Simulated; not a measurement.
**Cd_Zn in ZnO (P6_3mc), charge 0**

Wanted: the geometry of Cd_Zn at charge 0 in ZnO (P6_3mc), and the states that it brings. We take a cell of 72 host atoms with 1 Zn taken out and 1 Cd put in.

Calculated with an electronic-structure code; plane-wave PAW DFT, r2SCAN; relaxation and single points of a defect supercell.

### Step 1. Starting point

The cell holds 72 atoms: 35 Zn, 36 O and 1 Cd. Its edges and angles: a = 9.705 Å, b = 9.705 Å, c = 10.424 Å, α = 90.0°, β = 90.0°, γ = 120.0°. It derives from ZnO (space group P6_3mc). Nearest the centre at fractional (0.444, 0.556, 0.500): Cd38 at 0.00 Å, O11 at 1.97 Å, O43 at 1.97 Å, O35 at 1.97 Å, O40 at 1.98 Å, Zn9 at 3.21 Å, Zn41 at 3.21 Å, Zn13 at 3.21 Å.

Screening for the image-charge correction: ε∞ = (5.30, 5.30, 5.34), ε0 = (10.07, 10.07, 10.93), from a response run on this crystal (DFPT, PBEsol) at that run's own cell.

The cell's shortest repeat is 9.7 Å.

### Step 2. Geometry, r2SCAN

Random displacements of about 0.05 Å break the site symmetry at the start, so that the relaxation can reach a distorted minimum if there is one. Forces are taken at one point at (¼, ¼, ¼).

q0.relax/input.yaml reads:

```yaml
crystal:
  lattice:
    - [9.70468648, 0.0, 0.0]
    - [-4.85234324, 8.40450503, 0.0]
    - [0.0, 0.0, 10.424417]
  atoms:
    - { symbol: Zn, position: [0.22222222, 0.11111111, 0.25020876] }
    - { symbol: Zn, position: [0.11111111, 0.22222222, 0.00020876] }
    - { symbol: O, position: [0.22222222, 0.11111111, 0.43994624] }
    - { symbol: O, position: [0.11111111, 0.22222222, 0.18994624] }
    - { symbol: Zn, position: [0.22222222, 0.11111111, 0.75020876] }
    - { symbol: Zn, position: [0.11111111, 0.22222222, 0.50020876] }
    - { symbol: O, position: [0.22222222, 0.11111111, 0.93994624] }
    - { symbol: O, position: [0.11111111, 0.22222222, 0.68994624] }
    - { symbol: Zn, position: [0.22222222, 0.44444444, 0.25020876] }
    - { symbol: Zn, position: [0.11111111, 0.55555556, 0.00020876] }
    - { symbol: O, position: [0.22222222, 0.44444444, 0.43994624] }
    - { symbol: O, position: [0.11111111, 0.55555556, 0.18994624] }
    - { symbol: Zn, position: [0.22222222, 0.44444444, 0.75020876] }
    - { symbol: Zn, position: [0.11111111, 0.55555556, 0.50020876] }
    - { symbol: O, position: [0.22222222, 0.44444444, 0.93994624] }
    - { symbol: O, position: [0.11111111, 0.55555556, 0.68994624] }
    - { symbol: Zn, position: [0.22222222, 0.77777778, 0.25020876] }
    - { symbol: Zn, position: [0.11111111, 0.88888889, 0.00020876] }
    - { symbol: O, position: [0.22222222, 0.77777778, 0.43994624] }
    - { symbol: O, position: [0.11111111, 0.88888889, 0.18994624] }
    - { symbol: Zn, position: [0.22222222, 0.77777778, 0.75020876] }
    - { symbol: Zn, position: [0.11111111, 0.88888889, 0.50020876] }
    - { symbol: O, position: [0.22222222, 0.77777778, 0.93994624] }
    - { symbol: O, position: [0.11111111, 0.88888889, 0.68994624] }
    - { symbol: Zn, position: [0.55555556, 0.11111111, 0.25020876] }
    - { symbol: Zn, position: [0.44444444, 0.22222222, 0.00020876] }
    - { symbol: O, position: [0.55555556, 0.11111111, 0.43994624] }
    - { symbol: O, position: [0.44444444, 0.22222222, 0.18994624] }
    - { symbol: Zn, position: [0.55555556, 0.11111111, 0.75020876] }
    - { symbol: Zn, position: [0.44444444, 0.22222222, 0.50020876] }
    - { symbol: O, position: [0.55555556, 0.11111111, 0.93994624] }
    - { symbol: O, position: [0.44444444, 0.22222222, 0.68994624] }
    - { symbol: Zn, position: [0.55555556, 0.44444444, 0.25020876] }
    - { symbol: Zn, position: [0.44444444, 0.55555556, 0.00020876] }
    - { symbol: O, position: [0.55555556, 0.44444444, 0.43994624] }
    - { symbol: O, position: [0.44444444, 0.55555556, 0.18994624] }
    - { symbol: Zn, position: [0.55555556, 0.44444444, 0.75020876] }
    - { symbol: Cd, position: [0.44444444, 0.55555556, 0.50020876] }
    - { symbol: O, position: [0.55555556, 0.44444444, 0.93994624] }
    - { symbol: O, position: [0.44444444, 0.55555556, 0.68994624] }
    - { symbol: Zn, position: [0.55555556, 0.77777778, 0.25020876] }
    - { symbol: Zn, position: [0.44444444, 0.88888889, 0.00020876] }
    - { symbol: O, position: [0.55555556, 0.77777778, 0.43994624] }
    - { symbol: O, position: [0.44444444, 0.88888889, 0.18994624] }
    - { symbol: Zn, position: [0.55555556, 0.77777778, 0.75020876] }
    - { symbol: Zn, position: [0.44444444, 0.88888889, 0.50020876] }
    - { symbol: O, position: [0.55555556, 0.77777778, 0.93994624] }
    - { symbol: O, position: [0.44444444, 0.88888889, 0.68994624] }
    - { symbol: Zn, position: [0.88888889, 0.11111111, 0.25020876] }
    - { symbol: Zn, position: [0.77777778, 0.22222222, 0.00020876] }
    - { symbol: O, position: [0.88888889, 0.11111111, 0.43994624] }
    - { symbol: O, position: [0.77777778, 0.22222222, 0.18994624] }
    - { symbol: Zn, position: [0.88888889, 0.11111111, 0.75020876] }
    - { symbol: Zn, position: [0.77777778, 0.22222222, 0.50020876] }
    - { symbol: O, position: [0.88888889, 0.11111111, 0.93994624] }
    - { symbol: O, position: [0.77777778, 0.22222222, 0.68994624] }
    - { symbol: Zn, position: [0.88888889, 0.44444444, 0.25020876] }
    - { symbol: Zn, position: [0.77777778, 0.55555556, 0.00020876] }
    - { symbol: O, position: [0.88888889, 0.44444444, 0.43994624] }
    - { symbol: O, position: [0.77777778, 0.55555556, 0.18994624] }
    - { symbol: Zn, position: [0.88888889, 0.44444444, 0.75020876] }
    - { symbol: Zn, position: [0.77777778, 0.55555556, 0.50020876] }
    - { symbol: O, position: [0.88888889, 0.44444444, 0.93994624] }
    - { symbol: O, position: [0.77777778, 0.55555556, 0.68994624] }
    - { symbol: Zn, position: [0.88888889, 0.77777778, 0.25020876] }
    - { symbol: Zn, position: [0.77777778, 0.88888889, 0.00020876] }
    - { symbol: O, position: [0.88888889, 0.77777778, 0.43994624] }
    - { symbol: O, position: [0.77777778, 0.88888889, 0.18994624] }
    - { symbol: Zn, position: [0.88888889, 0.77777778, 0.75020876] }
    - { symbol: Zn, position: [0.77777778, 0.88888889, 0.50020876] }
    - { symbol: O, position: [0.88888889, 0.77777778, 0.93994624] }
    - { symbol: O, position: [0.77777778, 0.88888889, 0.68994624] }
  host:
    repeats: [3, 3, 2]
    atoms:
      - { symbol: Zn, position: [0.66666667, 0.33333333, 0.50041752] }
      - { symbol: Zn, position: [0.33333333, 0.66666667, 0.00041752] }
      - { symbol: O, position: [0.66666667, 0.33333333, 0.87989248] }
      - { symbol: O, position: [0.33333333, 0.66666667, 0.37989248] }
basis:
  ecutwfc: 500
  xc_grid: 2
hamiltonian:
  xc: r2scan
  pseudopotentials: { kind: paw, paw: { folder: soft_1 } }
kpoints:
  mp_grid: { grid: [1, 1, 1], shift: [0.25, 0.25, 0.25] }
scf:
  occupations: { method: fixed }
  max_iter: 100
output:
  forces: true
  charged_corrections:
    epsilon: [5.3, 5.3, 5.34]
    static_epsilon: [10.07, 10.07, 10.93]
    defect_position: [0.444444, 0.555556, 0.500209]
relax:
  f_tol: 0.02
  max_steps: 80
  random_displacement: { amplitude: 0.05, seed: 238 }
checkpoint:
  write: "../q0.relax.run"
  compress: false
  write_wavefunctions: true
  write_every: 100000
```

Started as:

```console
$ dft run input.yaml --threads 4 --pin off --max-ram 15073MiB --backend cpu --events-out ev --progress --plain --runs-dir out
```

Numbers of over 12 decimals in the logs are rounded to 6 here.

Output:

```text
[... repeated set-up lines and file paths are left out, and long positions are rounded to six places ...]
Engine: dft, aarch64-unknown-linux-gnu
Pseudopotentials: kind: paw
Pseudopotential: Zn, paw, valence charge 12, recommended cutoff 500 eV (meta_gga), soft_1/Zn.paw
Pseudopotential: O, paw, valence charge 6, recommended cutoff 500 eV (meta_gga), soft_1/O.paw
Pseudopotential: Cd, paw, valence charge 20, recommended cutoff 500 eV (meta_gga), soft_1/Cd.paw
Functional definition: r2SCAN
  parameter k0 = 0.174
  parameter k1 = 0.065
  parameter a1 = 4.9479
  exchange = r2scan_x(k0 = k0, k1 = k1, a1 = a1)
  correlation = r2scan_c
Crystal: 72 atoms, lattice volume = 850.248 Å³
Basis set: ecut = 500 eV, 21561 PW (Γ), exchange–correlation on 144×144×160 points (8 copies of the dense FFT grid, shifted against one another)
Bands: 400, of which v1, the nominal top of the filled ones, is band 328 counted from 1 (327 counted from 0)
Symmetry: 1 space group operations
k-points: 1
Non-local potential: Zn, projectors of the file, l = 0: 2, l = 1: 2, l = 2: 3, l = 3: 1
Non-local potential: O, projectors of the file, l = 0: 2, l = 1: 2, l = 2: 1
Non-local potential: Cd, projectors of the file, l = 0: 3, l = 1: 2, l = 2: 2, l = 3: 1
PAW form: soft (Blöchl's): semilocal exchange-correlation on the pseudo side does not see the compensation charge
PAW frozen core: Zn, regenerated for the run's functional (the file was generated under x = pbe(κ = 0.804, μ = 0.219515), c = pbe(β = 0.066725))
PAW frozen core: O, regenerated for the run's functional (the file was generated under x = pbe(κ = 0.804, μ = 0.219515), c = pbe(β = 0.066725))
PAW frozen core: Cd, regenerated for the run's functional (the file was generated under x = pbe(κ = 0.804, μ = 0.219515), c = pbe(β = 0.066725))
PAW one-centre angular grid: Zn, 590 points (default); XC on 160 Gauss nodes
PAW one-centre angular grid: O, 302 points (default); XC on 160 Gauss nodes
PAW one-centre angular grid: Cd, 590 points (default); XC on 160 Gauss nodes
Initial density: superposition of atomic densities (chi_scale 0.1, normalization cell, long waves kept (reshape's long-wave potential 0.20 eV rms))
Initial wavefunctions: pseudopotential atomic-orbital guess
Functional: x = r2scan, c = r2scan; τ floored in thin density (d = 2e-4 eV/Å³)
SCF iter   1: F=—  HF=-145174.706932 eV  |F-HF|=—  |Δ(HF+E_count)|=         —  Δρ=1.23e-1  dr2=6.94e1  dr2_τ=1.63e0  ethr=3.10e-3  ⟨swp⟩=4.0  Hψ=1460  notcnv=0  defer=68
preconditioner: auto → Resta (q_TF=auto, 2.613 Å⁻¹)  ε∞=5.7  [insulator: Δε(μ)=3.135 eV  Ē_g=14.881 eV  n_scr=242 (ndim 8)  ℏωp=32.4 eV  f_vac=0.000  ε∞_Penn≈5.7]
SCF iter   2: F=—  HF=-145157.396529 eV  |F-HF|=—  |Δ(HF+E_count)|=    1.73e1  Δρ=3.04e-2  dr2=7.07e0  dr2_τ=3.53e-1  ethr=3.10e-3  ⟨swp⟩=3.0  Hψ=775  notcnv=0  defer=69
SCF iter   3: F=—  HF=-145156.635515 eV  |F-HF|=—  |Δ(HF+E_count)|=   7.61e-1  Δρ=2.13e-2  dr2=3.13e0  dr2_τ=7.33e-2  ethr=1.08e-3  ⟨swp⟩=2.0  Hψ=729  notcnv=0  defer=69
SCF iter   4: F=—  HF=-145156.584822 eV  |F-HF|=—  |Δ(HF+E_count)|=   5.07e-2  Δρ=8.21e-3  dr2=2.94e-1  dr2_τ=1.28e-2  ethr=4.78e-4  ⟨swp⟩=2.0  Hψ=625  notcnv=0  defer=69
SCF iter   5: F=—  HF=-145156.782127 eV  |F-HF|=—  |Δ(HF+E_count)|=   1.97e-1  Δρ=3.11e-3  dr2=7.82e-2  dr2_τ=4.82e-3  ethr=4.48e-5  ⟨swp⟩=2.0  Hψ=767  notcnv=0  defer=70
SCF iter   6: F=—  HF=-145156.760531 eV  |F-HF|=—  |Δ(HF+E_count)|=   2.16e-2  Δρ=1.12e-3  dr2=5.62e-3  dr2_τ=3.71e-4  ethr=1.19e-5  ⟨swp⟩=2.0  Hψ=664  notcnv=0  defer=70
SCF iter   7: F=—  HF=-145156.763631 eV  |F-HF|=—  |Δ(HF+E_count)|=   3.10e-3  Δρ=3.71e-4  dr2=7.73e-4  dr2_τ=4.24e-5  ethr=8.57e-7  ⟨swp⟩=2.0  Hψ=663  notcnv=0  defer=70
SCF iter   8: F=—  HF=-145156.764208 eV  |F-HF|=—  |Δ(HF+E_count)|=   5.77e-4  Δρ=2.42e-4  dr2=3.01e-4  dr2_τ=2.14e-5  ethr=1.18e-7  ⟨swp⟩=2.0  Hψ=661  notcnv=0  defer=70
SCF iter   9: F=—  HF=-145156.764100 eV  |F-HF|=—  |Δ(HF+E_count)|=   1.08e-4  Δρ=7.11e-5  dr2=2.82e-5  dr2_τ=8.05e-7  ethr=4.58e-8  ⟨swp⟩=2.0  Hψ=656  notcnv=0  defer=70
SCF iter  10: F=-145156.764101 eV  HF=-145156.764103 eV  |F-HF|=2.35e-6  |Δ(HF+E_count)|=   2.87e-6  Δρ=3.52e-5  dr2=6.10e-6  dr2_τ=5.85e-7  ethr=1.52e-9  ⟨swp⟩=4.0  Hψ=1388  notcnv=0
SCF 1 converged in 10 iterations: F = -145156.764101 eV  dr2 = 6.10e-6
  greatest PAW one-centre occupation: 1.001 electrons in one spin orbital (limit 2), on the Cd atom at site 37 (counted from 0), in its partial waves of l = 0
relax step   1: F+E_penalty+E_count = -145156.76410095 eV  Δ(F+E_penalty+E_count) = +0.000e0 eV  max|allowed force component| = 4.713e0 eV/Å  Δτ_max = 0.0000 Å  (10 SCF iters, dr2 threshold 1.00e-5 eV, accepted)
[... the SCF cycles and remarks between the steps are left out from here to the last step ...]
relax step   2: F+E_penalty+E_count = -145158.84925064 eV  Δ(F+E_penalty+E_count) = -2.085e0 eV  max|allowed force component| = 1.416e0 eV/Å  Δτ_max = 0.1429 Å  (7 SCF iters, dr2 threshold 1.00e-4 eV, accepted)
relax step   3: F+E_penalty+E_count = -145159.50413937 eV  Δ(F+E_penalty+E_count) = -6.549e-1 eV  max|allowed force component| = 1.359e-1 eV/Å  Δτ_max = 0.1030 Å  (7 SCF iters, dr2 threshold 1.00e-4 eV, accepted)
relax step   4: F+E_penalty+E_count = -145159.51544700 eV  Δ(F+E_penalty+E_count) = -1.131e-2 eV  max|allowed force component| = 1.815e-2 eV/Å  Δτ_max = 0.0205 Å  (7 SCF iters, dr2 threshold 1.15e-6 eV, accepted)
iter 1 solved again at ethr=9.14e-11 eV; its pass at ethr=3.10e-3 eV (dr2=6.00e-7 eV) is discarded
SCF iter   1: F=—  HF=-145159.515448 eV  |F-HF|=—  |Δ(HF+E_count)|=         —  Δρ=9.88e-6  dr2=6.00e-7  dr2_τ=2.34e-8  ethr=9.14e-11  ⟨swp⟩=1.0  Hψ=1018  notcnv=0  defer=66
SCF iter   2: F=—  HF=-145159.515448 eV  |F-HF|=—  |Δ(HF+E_count)|=   2.08e-7  Δρ=3.52e-6  dr2=1.62e-7  dr2_τ=4.97e-9  ethr=9.14e-11  ⟨swp⟩=2.0  Hψ=617  notcnv=0  defer=66
SCF iter   3: F=-145159.515447 eV  HF=-145159.515448 eV  |F-HF|=3.20e-8  |Δ(HF+E_count)|=   1.65e-8  Δρ=2.01e-6  dr2=8.68e-8  dr2_τ=9.55e-10  ethr=1.52e-11  ⟨swp⟩=3.0  Hψ=1020  notcnv=0
SCF 5 converged in 3 iterations: F = -145159.515447 eV  dr2 = 8.68e-8
relax step   5: F+E_penalty+E_count = -145159.51544749 eV  Δ(F+E_penalty+E_count) = -4.910e-7 eV  max|allowed force component| = 1.816e-2 eV/Å  Δτ_max = 0.0000 Å  (3 SCF iters, accepted)
NSCF: frozen V_eff on 1 k-points
the band table was solved once a step of the walk had ended and its energy, with any forces and stress, was formed, with the checks that follow a solve (1559 applications of the Hamiltonian). They found nothing against the state; [...]
iter 1 solved again at ethr=1.32e-11 eV; its pass at ethr=3.10e-3 eV (dr2=8.68e-8 eV) is discarded
SCF iter   1: F=—  HF=-145159.515448 eV  |F-HF|=—  |Δ(HF+E_count)|=         —  Δρ=2.01e-6  dr2=8.67e-8  dr2_τ=9.56e-10  ethr=1.32e-11  ⟨swp⟩=1.0  Hψ=1109  notcnv=0
SCF iter   2: F=-145159.515448 eV  HF=-145159.515448 eV  |F-HF|=1.76e-8  |Δ(HF+E_count)|=   1.40e-9  Δρ=1.44e-6  dr2=4.69e-8  dr2_τ=4.66e-10  ethr=1.32e-11  ⟨swp⟩=3.0  Hψ=974  notcnv=0
SCF 6 converged in 2 iterations: F = -145159.515448 eV  dr2 = 4.69e-8
NSCF: frozen V_eff on 1 k-points
the band table was solved once a step of the walk had ended and its energy, with any forces and stress, was formed, with the checks that follow a solve (1130 applications of the Hamiltonian). They found nothing against the state; [...]
SCF converged after 2 iterations
Free energy (F): -145159.515448 eV
Harris-Foulkes:  -145159.515448 eV  (|F-HF|=1.76e-8)
Internal energy: -145159.515448 eV  (E = F + TS)
E sigma→0 (E₀):  -145159.515448 eV
Fermi energy:    6.928410 eV
--- Per-component energies (eV) ---
  E_band       = 439.184185
  E_kinetic    = 11642.897668
  E_local      = -81235.362614  (includes V_loc(G=0)·N_el)
  E_nonlocal   = 31108.568019
  E_hartree    = 30925.934056
  E_xc         = -5126.695962
  E_vxc        = -5655.303317  (∫ρ·V_xc dr)
  E_paw        = -77211.658545  (= ΣΔE_a)
  E_vpaw       = -17608.843009  (= ΣTr[D̂ρ^β])
  E_aug_tail   = 0.011589  (compensation charges beyond the density's cutoff)
  E_vtau       = 335.350557  (kinetic-family band-sum trace: ∫τ·v_τ [+ j·A + Jᵃ·Aᵃ] dr)
  E_ewald      = -55255.103423
  E_core_change = -8.106236  (= ΣΔE_core)
  E_smearing   = -0.000000  (= −TS)
  E_closure    = 0.000000  (closes the sum)
  Σ components = -145159.515448   (vs F -145159.515448, Δ=0.00e0)
--- Forces (eV/Å), atoms counted from 1 ---
  atom   1  Zn    -0.00504544     0.00495381    -0.00321977
  atom   2  Zn    -0.01058702    -0.00613006    -0.01777427
  [... 6 atoms left out ...]
  atom   9  Zn    -0.00391827    -0.00034325     0.01166357
  [... 1 atom left out ...]
  atom  11  O     -0.00118033    -0.00671217    -0.01102089
  [... 1 atom left out ...]
  atom  13  Zn     0.00661193     0.00570790    -0.00583640
  [... 19 atoms left out ...]
  atom  33  Zn    -0.00949705     0.01254384     0.01504114
  [... 1 atom left out ...]
  atom  35  O     -0.00339325     0.00506871    -0.00806739
  [... 2 atoms left out ...]
  atom  38  Cd     0.00060311    -0.00175966     0.01266919
  [... 1 atom left out ...]
  atom  40  O     -0.00591064    -0.00337123    -0.00663231
  atom  41  Zn    -0.00227065     0.00986737     0.01196074
  [... 1 atom left out ...]
  atom  43  O      0.00477802     0.00270578    -0.01130548
  [... 1 atom left out ...]
  atom  45  Zn     0.00412787     0.01641350    -0.00401184
  [... 27 atoms left out ...]
  max |Σ_I F_I| component: 2.83e-2 eV/Å
--- Band table (eV) ---
  k-point 0: bands = ["-96.0301", "-56.2144", "-56.2140", "-56.2107", [... 392 left out ...] "17.9670", "17.9781", "18.0328", "18.0703"]
--- Relaxed structure (5 steps of the walk, 5 accepted, 0 SCFs on fresh bases) ---
  F+E_penalty+E_count = -145159.51544749 eV   max|allowed force component| = 1.816e-2 eV/Å
  atoms:
    - { symbol: Zn, position: [0.222659, 0.110417, 0.250551] }
    - { symbol: Zn, position: [0.110567, 0.220689, 1.1971760293363763e-5] }
    [... 6 atoms left out ...]
    - { symbol: Zn, position: [0.219423, 0.442254, 0.245187] }
    [... 1 atom left out ...]
    - { symbol: O, position: [0.202134, 0.434186, 0.433200] }
    [... 1 atom left out ...]
    - { symbol: Zn, position: [0.219154, 0.442201, 0.755169] }
    [... 19 atoms left out ...]
    - { symbol: Zn, position: [0.557840, 0.442108, 0.245103] }
    [... 1 atom left out ...]
    - { symbol: O, position: [0.565359, 0.434678, 0.433220] }
    [... 2 atoms left out ...]
    - { symbol: Cd, position: [0.444275, 0.556023, 0.500251] }
    [... 1 atom left out ...]
    - { symbol: O, position: [0.444917, 0.555002, 0.708903] }
    - { symbol: Zn, position: [0.557854, 0.780530, 0.245212] }
    [... 1 atom left out ...]
    - { symbol: O, position: [0.566067, 0.798144, 0.433229] }
    [... 1 atom left out ...]
    - { symbol: Zn, position: [0.557709, 0.780491, 0.755202] }
    [... 27 atoms left out ...]
```

Elapsed: 3.6 min, on 4 threads of Arm Neoverse V1, shared host; peak memory 2.9 GiB; 14 min of CPU time.

Step by step:

```
step  energy less that of the first step (eV)  largest force component (eV/Å)
   1                                   0.0000                          4.7125
   2                                  -2.0851                          1.4161
   3                                  -2.7400                          0.1359
   4                                  -2.7513                          0.0182
   5                                  -2.7513                          0.0182
```

The atoms that moved most (Å, from the sites as typed, ahead of the random displacement, the mean shift of all atoms taken out):

```
atom      dx      dy      dz  length
 O40   0.003  -0.004   0.198   0.198
 O11  -0.149  -0.085  -0.070   0.186
 O43  -0.001   0.172  -0.070   0.186
 O35   0.139  -0.081  -0.070   0.175
Zn33   0.030  -0.019  -0.053   0.064
Zn37   0.029  -0.019   0.051   0.062
Zn13  -0.023  -0.018   0.052   0.060
 Zn9  -0.020  -0.018  -0.052   0.059
```

The largest force component ends at 0.0182 eV/Å, within the tolerance of 0.02 eV/Å. The energy fell by 2.75 eV, counted from the randomly displaced start.

Neighbours of Cd38 at the end:

```
atom  distance (Å)
 O43         2.152
 O11         2.152
 O35         2.154
 O40         2.175
 O36         3.210
Zn45         3.259
Zn41         3.260
Zn14         3.261
 Zn9         3.262
Zn46         3.262
Zn13         3.262
Zn70         3.267
Zn62         3.267
 Zn6         3.267
Zn30         3.269
Zn37         3.273
```

(Part 1 of 2 ends here.)

[Logs are printed without paths, hosts, clocks, repeated set-up lines and the standing remarks that a program may print on its own settings, such as how far it seeks lower states.]

[Hosts, paths, dates, database ids (printed as entryN), source tags and the programs' standing remarks are cut or masked in the printed files.]

[A defect's name tells the site on which it was built; relaxed atoms can leave that site.]

[For some hosts the program warned that the k-mesh of the response run may be too coarse for force constants and the static dielectric constant; such warnings are not shown here.]
